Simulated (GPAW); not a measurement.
Entries from a set of simulations; values are calculated unless marked as measured.

### A 8-layer slab of Cu(100): work function by functional and basis

The cell holds 8 atoms: 8 Cu. Its edges and angles: a = 2.553 Å, b = 2.553 Å, c = 26.635 Å, α = 90.0°, β = 90.0°, γ = 90.0°. Vacuum lies along c.

```xyz
8
Lattice="2.5527 0.0000 0.0000 0.0000 2.5527 0.0000 0.0000 0.0000 26.6350" Properties=species:S:1:pos:R:3
Cu    1.2763    1.2763    7.0000
Cu    0.0000    0.0000    8.8050
Cu    1.2763    1.2763   10.6100
Cu    0.0000    0.0000   12.4150
Cu    1.2763    1.2763   14.2639
Cu    0.0000    0.0000   16.1096
Cu    1.2763    1.2763   17.9584
Cu    0.0000    0.0000   19.7489
```

```
method                              : GPAW, PAW setups; slab in vacuum (and 2 further levels or steps)
program                             : GPAW 26.7.0
settings of one run                 : mode pw, cutoff 400 eV, PBE, k mesh (12, 12), fermi-dirac smearing, smearing width 0.1 eV, nbands 160, dipole on, probe 4.8 Å
cost                                : 10 runs, 2.2 h in all on 1 thread of Intel Xeon at 2.80GHz (Skylake/Cascade Lake), shared host (the runs of this entry)
notes                               : The in-plane lattice was kept as typed, which isn’t the functional’s own and leaves some strain; spin-orbit coupling and temperature are left out.
work function, upper and lower face : 4.554 and 4.569 eV
dipole along the normal             : 4.9e-4 e Å
```

With plane waves and PBE the work function is 4.55 eV on the upper face and 4.57 eV on the lower. The measured value for this face is 4.73 eV (as compiled in "Anisotropic work function of elemental crystals", 2019, arxiv:1902.07811); the relaxed upper face lies 0.18 eV under it with PBE, and optPBE-vdW comes nearest (4.71 eV). Measured work functions scatter by a tenth of an eV or more between methods.

### Work function of Li/W(100) at several levels

The cell holds 6 atoms: 5 W and 1 Li. Cell: a = 3.160 Å, b = 3.160 Å, c = 24.389 Å, α = 90.0°, β = 90.0°, γ = 90.0°. Vacuum lies along c.

```
method                              : GPAW, PAW setups; slab in vacuum (and 2 further levels or steps)
program                             : GPAW 26.7.0
settings of one run                 : mode pw, cutoff 400 eV, PBE, k mesh (10, 10), fermi-dirac smearing, smearing width 0.1 eV, nbands 300, dipole on, probe 5.8 Å
cost                                : 10 runs, 2.1 h in all on 1 thread of Intel Xeon at 2.80GHz (Skylake/Cascade Lake), shared host (the runs of this entry)
notes                               : The in-plane lattice was kept as typed, which isn’t the functional’s own and leaves some strain; spin-orbit coupling and temperature are left out.
work function, upper and lower face : 3.084 and 4.238 eV
dipole along the normal             : 0.0638 e Å
```

With plane waves and PBE the work function is 3.08 eV on the upper face and 4.24 eV on the lower. The two faces differ by 1.2 eV, the step that the slab's dipole makes (e p/(ε0 A) gives 1.2 eV), so the dipole layer is needed.

[Logs are printed without paths, hosts, clocks, repeated set-up lines and the standing remarks that a program may print on its own settings, such as how far it seeks lower states.]

[Hosts, paths, dates, database ids (printed as entryN), source tags and the programs' standing remarks are cut or masked in the printed files.]
